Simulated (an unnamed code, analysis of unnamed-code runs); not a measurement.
## monolayer IrCl3 with a Li adatom (hollow): binding, spin and levels

What does the Li adatom (hollow) do on monolayer IrCl3: height, moment, energy and levels? Model: a cell of 32 host atoms with 1 Li put in.

Calculated with the unnamed code; plane-wave PAW DFT, PBE; supercells relaxed in a periodic cell with vacuum, the primitive cell and the final single points with the Coulomb interaction cut along the normal.

### Step 1. Set-up

The cell holds 33 atoms: 8 Ir, 24 Cl and 1 Li. Cell: a = 12.273 Å, b = 12.272 Å, c = 37.000 Å, α = 90.0°, β = 90.0°, γ = 120.0°. It derives from IrCl3 (IrCl3 monolayer (from C2/m)), repeated 2×2×1. Vacuum lies along c. Nearest the centre at fractional (0.481, 0.500, 0.577): Li33 at 0.00 Å, Cl24 at 2.56 Å, Cl7 at 2.59 Å, Cl30 at 2.59 Å, Ir1 at 3.55 Å, Ir26 at 3.55 Å, Cl27 at 4.16 Å, Cl22 at 4.38 Å.

As a file:

```xyz
33
Lattice="12.2732 -0.0010 0.0000 -6.1347 10.6288 0.0000 0.0000 0.0000 37.0000" Properties=species:S:1:pos:R:3
Ir    3.9783    3.5416   18.5000
Ir    0.9098    1.7705   18.5000
Cl    0.0149   -0.0007   17.2068
Cl    2.8911    1.8815   17.2067
Cl   -0.1769    3.4310   17.2068
Cl   -1.0715    1.8817   19.7932
Cl    1.9971    3.4306   19.7933
Cl   -1.2634    5.3134   19.7932
Ir    0.9110    8.8560   18.5000
Ir   -2.1575    7.0849   18.5000
Cl   -3.0524    5.3137   17.2068
Cl   -0.1762    7.1960   17.2067
Cl   -3.2442    8.7454   17.2068
Cl   -4.1389    7.1961   19.7932
Cl   -1.0703    8.7450   19.7933
Cl   -4.3307   10.6278   19.7932
Ir   10.1149    3.5411   18.5000
Ir    7.0464    1.7700   18.5000
Cl    6.1515   -0.0012   17.2068
Cl    9.0277    1.8810   17.2067
Cl    5.9597    3.4305   17.2068
Cl    5.0651    1.8812   19.7932
Cl    8.1336    3.4301   19.7933
Cl    4.8732    5.3128   19.7932
Ir    7.0476    8.8555   18.5000
Ir    3.9791    7.0844   18.5000
Cl    3.0842    5.3132   17.2068
Cl    5.9604    7.1954   17.2067
Cl    2.8923    8.7449   17.2068
Cl    1.9977    7.1956   19.7932
Cl    5.0663    8.7445   19.7933
Cl    1.8059   10.6272   19.7932
Li    2.8427    5.3123   21.3561
```

The cell's shortest repeat is 12.3 Å.

### Step 2. The perfect sheet

One layer is cut from the bulk crystal and relaxed, atoms and in-plane cell, with the Coulomb interaction cut along the normal so that the layer doesn't feel its images.

The input, cell/input.yaml:

```yaml
crystal:
  lattice:
    - [6.082058, 0.0, 0.0]
    - [-3.039655, 5.266423, 0.0]
    - [0.0, 0.0, 26.599004]
  atoms:
    - { symbol: Ir, position: [0.9813894, 0.6664787, 0.5] }
    - { symbol: Ir, position: [0.3148691, 0.3332185, 0.5] }
    - { symbol: Cl, position: [0.0, 0.0, 0.4512725] }
    - { symbol: Cl, position: [0.6481292, 0.3519229, 0.4511447] }
    - { symbol: Cl, position: [0.2962584, 0.6481292, 0.4512725] }
    - { symbol: Cl, position: [0.0, 0.351568, 0.5487275] }
    - { symbol: Cl, position: [0.6481292, 0.6477743, 0.5488553] }
    - { symbol: Cl, position: [0.2962584, 0.9996972, 0.5487275] }
  periodic: [true, true, false]
basis:
  ecutwfc: 420
  xc_grid: 2
hamiltonian:
  xc: pbe
kpoints:
  mp_grid: { grid: [6, 6, 1] }
scf:
  occupations: { method: fermi_dirac, width: 0.02 }
  max_iter: 60
relax:
  f_tol: 0.005
  max_steps: 60
  cell: {}
output:
  forces: true
checkpoint:
  write: "../cell.run"
  compress: false
  write_wavefunctions: false
  write_every: 100000
```

Started as:

```sh
$ dft run input.yaml --threads 4 --pin off --max-ram 9420MiB --backend cpu --events-out ev --progress --plain --runs-dir out
```

Numbers of over 12 decimals in the logs are rounded to 6 here.

Log:

```text
[... repeated set-up lines and file paths are left out, and long positions are rounded to six places ...]
Warning: crystal.periodic: the lattice vector that does not repeat stood 0.000° off the slab's normal, 26.599 Å along it as the deck builds it. [...]
crystal.periodic: the lattice vector that does not repeat stood 0.000° off the slab's normal, 26.599 Å along it as the deck builds it. [...]
Engine: dft, aarch64-unknown-linux-gnu
Pseudopotentials: kind: paw
Pseudopotential: Ir, paw, valence charge 17, recommended cutoff 420 eV (normal), Ir.paw
Pseudopotential: Cl, paw, valence charge 7, recommended cutoff 420 eV (normal), Cl.paw
Functional definition: PBE
  parameter kappa = 0.804
  parameter beta = 0.066725
  exchange = pbe_x(kappa = kappa, mu = beta*pi^2/3)
  correlation = pbe_c(beta = beta)
Crystal: 8 atoms, lattice volume = 928.826 Å³
Basis set: ecut = 420 eV, 18175 PW (Γ), exchange–correlation on 90×90×400 points (8 copies of the dense FFT grid, shifted against one another)
Bands: 46, of which v1, the nominal top of the filled ones, is band 38 counted from 1 (37 counted from 0)
Symmetry: 4 space group operations
Space group: C2/m (ITA 12), of the structure as read, at distance tolerance 9.8e-5 Å
k-points: 13 of 36
Non-local potential: Ir, projectors of the file, l = 0: 3, l = 1: 2, l = 2: 2, l = 3: 1
Non-local potential: Cl, projectors of the file, l = 0: 2, l = 1: 2, l = 2: 2
PAW form: soft (Blöchl's): semilocal exchange-correlation on the pseudo side does not see the compensation charge
PAW one-centre angular grid: Ir, 590 points (default); XC on 64 Gauss nodes
PAW one-centre angular grid: Cl, 110 points (default); XC on 64 Gauss nodes
Initial density: superposition of atomic densities (neutral atoms: chi_scale 0, normalization atom), corrected by the library's trained network
Initial wavefunctions: pseudopotential atomic-orbital guess
Functional: x = pbe(κ = 0.804, μ = 0.219515), c = pbe(β = 0.066725)
SCF iter   1: F=—  HF=-30351.590836 eV  |F-HF|=—  |Δ(HF+E_count)|=         —  Δρ=7.33e-4  dr2=5.24e-3  ethr=1.77e-3  ⟨swp⟩=17.5  Hψ=4003  notcnv=0
preconditioner: auto → Resta (q_TF=auto, 1.798 Å⁻¹)  ε∞=1.9  [insulator: Δε(μ)=2.058 eV  Ē_g=9.848 eV  σ=0.020 eV  W_gap=1.00  n_scr=94 (ndim 8)  ℏωp=9.4 eV  f_vac=0.785  D(μ)=0.00/eV (n_scr^D=0)  ε∞_Penn≈1.9  vacuum switching on, ρ_ref=7.0e-3 e/Å³]
SCF iter   2: F=—  HF=-30351.594754 eV  |F-HF|=—  |Δ(HF+E_count)|=   3.92e-3  Δρ=4.24e-4  dr2=1.41e-3  ethr=6.90e-6  ⟨swp⟩=3.4  Hψ=1530  notcnv=0  defer=52
SCF iter   3: F=—  HF=-30351.596551 eV  |F-HF|=—  |Δ(HF+E_count)|=   1.80e-3  Δρ=2.25e-4  dr2=6.31e-4  ethr=1.86e-6  ⟨swp⟩=3.0  Hψ=1352  notcnv=0  defer=52
[...]
relax step   5: F+E_penalty+E_count = -30351.60861089 eV  Δ(F+E_penalty+E_count) = -3.339e-4 eV  max|allowed force component| = 4.878e-3 eV/Å  Δτ_max = 0.0000 Å  P = +0.002 N/m  Ω = 945.646 Å³  fix = [c, alpha, beta]  reactions: c +0.000 N/m; alpha +0.000, beta -0.000 N/m/rad  stress off target by 3.61e-3 N/m on what of the cell is left free  SCF on the basis re-selected at this cell (its energy is not comparable with the rows above)  (6 SCF iters)
basis re-selected at this cell: Δ(F+E_penalty+E_count) = -3.339e-4 eV, ΔP = -0.001 N/m vs the last step (what re-selecting the basis moved, of the pressure what is left beyond the Pulay correction that the steps carried, after the strain that the cell walked [...]
SCF converged after 6 iterations
Free energy (F): -30351.608611 eV
Harris-Foulkes:  -30351.608611 eV  (|F-HF|=1.32e-8)
Internal energy: -30351.608611 eV  (E = F + TS)
E sigma→0 (E₀):  -30351.608611 eV
Fermi energy:    -5.162758 eV
--- Per-component energies (eV) ---
  E_band       = -1752.461953
  E_kinetic    = 2211.315899
  E_local      = -102382.209387  (includes V_loc(G=0)·N_el)
  E_nonlocal   = 318.027686
  E_hartree    = 49935.909116
  E_xc         = -1173.793729
  E_vxc        = -1325.822901  (∫ρ·V_xc dr)
  E_paw        = -22402.939364  (= ΣΔE_a)
  E_vpaw       = -445.592755  (= ΣTr[D̂ρ^β])
  E_aug_tail   = 0.000680  (compensation charges beyond the density's cutoff)
  E_ewald      = 43142.080489
  E_smearing   = -0.000000  (= −TS)
  E_closure    = -0.000000  (closes the sum)
  Σ components = -30351.608611   (vs F -30351.608611, Δ=0.00e0)
--- Forces (eV/Å), atoms counted from 1 ---
  atom   1  Ir     0.00036612     0.00021132    -0.00000000
  atom   2  Ir    -0.00036612    -0.00021132     0.00000000
  atom   3  Cl     0.00062099     0.00004553     0.00448154
  atom   4  Cl    -0.00015121     0.00026199     0.00487836
  atom   5  Cl    -0.00035006    -0.00051493     0.00448154
  atom   6  Cl     0.00035006     0.00051493    -0.00448154
  atom   7  Cl     0.00015121    -0.00026199    -0.00487836
  atom   8  Cl    -0.00062099    -0.00004553    -0.00448154
  max |Σ_I F_I| component: 1.73e-18 eV/Å
--- 2D stress c σ (N/m, compression-positive) ---
        0.001455      -0.001245      -0.000000
       -0.001245       0.002894       0.000000
       -0.000000       0.000000       0.000000
  P = ½ c Tr σ = 0.0022 N/m
--- Relaxed structure (4 steps of the walk, 4 accepted, 1 SCFs on fresh bases) ---
  F+E_penalty+E_count = -30351.60861089 eV   max|allowed force component| = 4.878e-3 eV/Å   (the final SCF, on the basis selected at the relaxed cell)
  cell:  # Å, volume = 945.6464 Å³
    - [6.136584, -0.000514042, 0]
    - [-3.067351, 5.314408, 0]
    - [0, 0, 28.998009]
  atoms:
    - { symbol: Ir, position: [0.981451, 0.666510, 0.458635] }
    - { symbol: Ir, position: [0.314807, 0.333188, 0.458635] }
    - { symbol: Cl, position: [0.002369, -0.000133, 0.414039] }
    - { symbol: Cl, position: [0.648129, 0.354109, 0.414034] }
    - { symbol: Cl, position: [0.293889, 0.645628, 0.414039] }
    - { symbol: Cl, position: [0.002369, 0.354070, 0.503231] }
    - { symbol: Cl, position: [0.6481292125, 0.645589, 0.503236] }
    - { symbol: Cl, position: [0.293889, 0.999830, 0.503231] }
```

Elapsed: 36 s, on 4 threads of Arm Neoverse V2, shared host; peak memory 1.6 GiB.

The in-plane vectors went from 6.082 and 6.081 Å, as in the bulk, to 6.137 and 6.136 Å; the layer is 2.59 Å thick between its outer atoms.

### Step 3. Does the sheet stay flat and symmetric?

The defect-free supercell is relaxed from atoms displaced by 0.08 Å at random. A buckling or a charge-density wave of the sheet itself would otherwise be counted to the defect.

The input, pristine.relax/input.yaml:

```yaml
crystal:
  lattice:
    - [12.2731678932, -0.0010280842, 0.0]
    - [-6.1347015236, 10.6288162747, 0.0]
    - [0.0, 0.0, 15.0]
  atoms:
    - { symbol: Ir, position: [0.4907255917, 0.3332547927, 0.5] }
    - { symbol: Ir, position: [0.1574036208, 0.1665938073, 0.5] }
    - { symbol: Cl, position: [0.0011845025, -6.63084e-05, 0.4137860344] }
    - { symbol: Cl, position: [0.3240646062, 0.1770543105, 0.4137768873] }
[... 22 atom lines left out ...]
    - { symbol: Cl, position: [0.5011845025, 0.4999336916, 0.4137860344] }
    - { symbol: Cl, position: [0.8240646062, 0.6770543105, 0.4137768873] }
    - { symbol: Cl, position: [0.64694471, 0.8228137953, 0.4137860344] }
    - { symbol: Cl, position: [0.5011845025, 0.6770348047, 0.5862139656] }
    - { symbol: Cl, position: [0.8240646063, 0.8227942895, 0.5862231127] }
    - { symbol: Cl, position: [0.64694471, 0.9999149084, 0.5862139656] }
basis:
  ecutwfc: 420
  xc_grid: 2
hamiltonian:
  xc: pbe
kpoints:
  mp_grid: { grid: [1, 1, 1] }
scf:
  occupations: { method: fermi_dirac, width: 0.01 }
  max_iter: 60
output:
  forces: true
relax:
  f_tol: 0.015
  max_steps: 100
  random_displacement: { amplitude: 0.08, seed: 588 }
```

Log:

```text
[...]
Crystal: 32 atoms, lattice volume = 1956.644 Å³
Basis set: ecut = 420 eV, 38349 PW (Γ), exchange–correlation on 180×180×216 points (8 copies of the dense FFT grid, shifted against one another)
Bands: 184, of which v1, the nominal top of the filled ones, is band 152 counted from 1 (151 counted from 0)
Symmetry: 1 space group operations
k-points: 1
[...]
SCF iter   1: F=—  HF=-121405.291319 eV  |F-HF|=—  |Δ(HF+E_count)|=         —  Δρ=1.32e-3  dr2=3.15e-2  ethr=1.77e-3  ⟨swp⟩=7.0  Hψ=758  notcnv=0  defer=1
[...]
SCF iter   7: F=-121405.336024 eV  HF=-121405.336024 eV  |F-HF|=1.24e-8  |Δ(HF+E_count)|=   2.15e-6  Δρ=1.01e-5  dr2=3.74e-6  ethr=1.85e-9  ⟨swp⟩=3.0  Hψ=668  notcnv=0
SCF 1 converged in 7 iterations: F = -121405.336024 eV  dr2 = 3.74e-6
[...]
- { symbol: Cl, position: [0.002011, 0.000831, 0.413310] }
    - { symbol: Cl, position: [0.324975, 0.177900, 0.413230] }
    - { symbol: Cl, position: [0.147840, 0.323768, 0.413297] }
    - { symbol: Cl, position: [0.001991, 0.177770, 0.585611] }
    - { symbol: Cl, position: [0.325024, 0.323928, 0.585491] }
    - { symbol: Cl, position: [0.147860, 0.500739, 0.585626] }
    - { symbol: Ir, position: [0.491562, 0.834062, 0.499467] }
    - { symbol: Ir, position: [0.158235, 0.667406, 0.499469] }
    - { symbol: Cl, position: [0.001835, 0.500732, 0.413371] }
    - { symbol: Cl, position: [0.324897, 0.677722, 0.413320] }
[...]
- { symbol: Ir, position: [0.991542, 0.334062, 0.499497] }
    - { symbol: Ir, position: [0.658223, 0.167398, 0.499510] }
[...]
- { symbol: Ir, position: [0.991668, 0.834171, 0.499459] }
    - { symbol: Ir, position: [0.658346, 0.667503, 0.499411] }
[...]
- { symbol: Cl, position: [0.647967, 0.823857, 0.413321] }
    - { symbol: Cl, position: [0.501982, 0.677743, 0.585556] }
    - { symbol: Cl, position: [0.824981, 0.823817, 0.585582] }
    - { symbol: Cl, position: [0.647799, 1.000700, 0.585668] }
[key lines of the parts left out:]
SCF converged after 6 iterations
Free energy (F): -121406.433478 eV
Fermi energy:    -0.665490 eV
```

Elapsed: 28 s, on 4 threads; peak memory 1.6 GiB; 1.7 min of CPU time.

At the zone centre alone the symmetric supercell lies within 1 meV an atom of the primitive cell's dense mesh.

It returns to the energy of the symmetric cell, so the symmetric sheet is kept as the host.

### Step 4. Band edges against the vacuum level

With the interaction cut along the normal, the potential far from the sheet is the zero of energy, so band edges and defect states of different cells share one scale, as long as a cell has no dipole along the normal.

The input, host/input.yaml:

```yaml
crystal:
  lattice:
    - [6.1365839466, -0.0005140421, 0.0]
    - [-3.0673507618, 5.3144081373, 0.0]
    - [0.0, 0.0, 37.0]
  atoms:
    - { symbol: Ir, position: [0.9814511833, 0.6665095854, 0.5] }
    - { symbol: Ir, position: [0.3148072417, 0.3331876146, 0.5] }
    - { symbol: Cl, position: [0.002369005, -0.0001326169, 0.4650483923] }
    - { symbol: Cl, position: [0.6481292125, 0.354108621, 0.465044684] }
    - { symbol: Cl, position: [0.29388942, 0.6456275906, 0.4650483923] }
    - { symbol: Cl, position: [0.002369005, 0.3540696094, 0.5349516077] }
    - { symbol: Cl, position: [0.6481292125, 0.645588579, 0.534955316] }
    - { symbol: Cl, position: [0.29388942, 0.9998298169, 0.5349516077] }
  periodic: [true, true, false]
basis:
  ecutwfc: 420
  xc_grid: 2
hamiltonian:
  xc: pbe
kpoints:
  mp_grid: { grid: [2, 2, 1] }
  band_path: { path: [VBM, CBM], npoints: 1 }
scf:
  occupations: { method: fixed }
  max_iter: 60
output:
  forces: true
  eigenvalues: true
  write_potential: true
  volumetric_format: npy
```

Log:

```text
[...]
Crystal: 8 atoms, lattice volume = 1206.597 Å³
Basis set: ecut = 420 eV, 23529 PW (Γ), exchange–correlation on 90×90×500 points (8 copies of the dense FFT grid, shifted against one another)
Bands: 46, of which v1, the nominal top of the filled ones, is band 38 counted from 1 (37 counted from 0)
Symmetry: 4 space group operations
[...]
k-points: 3 of 4
[...]
SCF iter   1: F=—  HF=-30351.598714 eV  |F-HF|=—  |Δ(HF+E_count)|=         —  Δρ=6.65e-4  dr2=4.87e-3  ethr=1.77e-3  ⟨swp⟩=7.7  Hψ=685  notcnv=0  defer=14
[...]
SCF iter   8: F=-30351.608309 eV  HF=-30351.608309 eV  |F-HF|=8.71e-9  |Δ(HF+E_count)|=   1.30e-7  Δρ=3.14e-7  dr2=1.27e-9  ethr=1.50e-11  ⟨swp⟩=13.7  Hψ=1043  notcnv=0
SCF 1 converged in 8 iterations: F = -30351.608309 eV  dr2 = 1.27e-9
[...]
NSCF: frozen V_eff on 13 k-points
[...]
SCF converged after 8 iterations
an eigenvalue changed by more than its tolerance at an iteration that met the thresholds in force, so the SCF went on 1 time: the last check found none over its tolerance
Free energy (F): -30351.608309 eV
[...]
Internal energy: -30351.608309 eV  (E = F + TS)
E sigma→0 (E₀):  -30351.608309 eV
Fermi energy:    -6.142235 eV
[...]
--- Forces (eV/Å), atoms counted from 1 ---
  atom   1  Ir     0.00037113     0.00021421     0.00000000
  atom   2  Ir    -0.00037113    -0.00021421     0.00000000
  atom   3  Cl    -0.00464142     0.00004820     0.00452796
  atom   4  Cl     0.00247410    -0.00428656     0.00493296
  atom   5  Cl     0.00228002     0.00404309     0.00452796
  atom   6  Cl    -0.00228002    -0.00404309    -0.00452796
  atom   7  Cl    -0.00247410     0.00428656    -0.00493296
  atom   8  Cl     0.00464142    -0.00004820    -0.00452796
  max |Σ_I F_I| component: 0.00e0 eV/Å
--- Band table (eV) ---
[...]
[... further k-points left out ...]
  ° read free of the cell's end (the report's vacuum.weakly_bound_levels)
```

It took 20 s on 4 threads; peak memory 1.5 GiB.

The column dr2 measures how far the density is from self-consistency, as an energy; F and HF (Harris–Foulkes) agree once it is small.

The band edges were searched for over the zone, on the density of this mesh. The valence top lies 6.14 eV and the conduction bottom 4.17 eV below the vacuum level: a gap of 1.98 eV.

(Continued in part 2 of 3.)

[Logs are printed without paths, hosts, clocks, repeated set-up lines and the standing remarks that a program may print on its own settings, such as how far it seeks lower states.]

[Hosts, paths, dates, database ids (printed as entryN), source tags and the programs' standing remarks are cut or masked in the printed files.]

[Maps of the electrostatic potential energy from the unnamed code leave out the sawtooth potential of an applied field or a dipole correction, so their vacuum need not be flat.]
